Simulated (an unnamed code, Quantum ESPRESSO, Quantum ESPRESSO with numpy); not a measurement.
## KBr: Seebeck coefficient, 600 K against n-type doping, fitted and tested on a withheld row

System: KBr, 1 K and 1 Br in the cell, space group Pm-3m. Cell as run: a = 3.827, b = 3.827, c = 3.827 Å, angles 90.0, 90.0, 90.0°, 2 atoms.

Method: DFT LDA, scalar-relativistic, plane waves, PseudoDojo norm-conserving pseudopotentials (Quantum ESPRESSO 7.5 and the unnamed code). Semilocal functionals usually give gaps that are too small, and light masses that are too light along with them. Spin–orbit coupling is left out, which can shift and split bands of the heavier elements.

Boltzmann transport in rigid bands with a constant relaxation time, without phonon drag. Mean of the diagonal.

Results; the value marked ? is withheld:

```
n-type doping (cm⁻³)  Seebeck coefficient, 600 K (μV/K)
            1.000e17                             -630.0
            1.000e18                                  ?
            3.000e18                             -338.9
            1.000e19                             -239.6
            3.000e19                             -156.7
            1.000e20                              -85.2
            3.000e20                              -45.0
            1.000e21                              -38.5
```

Q: What Seebeck coefficient, 600 K should the row at n-type doping = 1.000e18 cm⁻³ hold? Fit a suitable law to the other rows.

**Law.** For a non-degenerate semiconductor the Seebeck coefficient moves by (k/e) ln 10 = 198 μV/K for each decade of carriers, a straight line in log10 n. Only rows with |S| over 200 μV/K (a picked bound, near the onset of degeneracy) and past any maximum of |S| are used. In symbols, S = c0 + c1 log10 n, with Seebeck coefficient, 600 K in μV/K.

**Fit.** Least squares on 3 rows: the means are 18.159 for log10 n and -402.833 for the value; the sums about the means are Sxx = 2.15169 and Sxy = 420.896. So c1 = Sxy/Sxx = 195.612 and c0 = -402.833 − c1 × 18.159 = -3954.96.

```
n-type doping (cm⁻³)  log10 n  computed      fit  computed − fit
            1.000e17       17    -630.0  -629.56           -0.44
            3.000e18   18.477    -338.9  -340.64            1.74
            1.000e19       19    -239.6  -238.33           -1.27
```

The slope is 196 μV/K a decade, 99 % of the non-degenerate 198.

**Prediction.** At n-type doping = 1.000e18 cm⁻³, log10 n = 18, so the law predicts -433.94 μV/K. The computed value is -432.2 μV/K, 1.74 above the prediction (0.4 % of it). The row lies between fitted rows, so this is an interpolation.

Wall times in the study that this comes from, which may hold more runs than are used here (Quantum ESPRESSO's pw.x, LDA, KBr, 2 atoms, cutoff 72 Ry), all on 4 MPI ranks of Arm Neoverse V1, shared host:

| run | k-mesh | dense mesh | runs | wall time |
| --- | --- | --- | --- | --- |
| SCF | 4×4×4 | – | 1 | 3.3 s |
| cell relaxation | 6×6×6 | – | 1 | 35 s |
| SCF | 6×6×6 | – | 1 | 4.3 s |
| states at fixed density | 18×18×18 | 18×18×18 | 1 | 40 s |
| bands at fixed density | – | – | 2 | 9.7 to 34 s each |

Each time is that of one step. Some steps read the files of earlier runs, which need not all be listed here.

[Launcher and loader lines and one remark on files are left out of these logs.]

[Logs are printed without paths, hosts, clocks, repeated set-up lines and the standing remarks that a program may print on its own settings, such as how far it seeks lower states.]

[Hosts, paths, dates, database ids (printed as entryN), source tags and the programs' standing remarks are cut or masked in the printed files.]
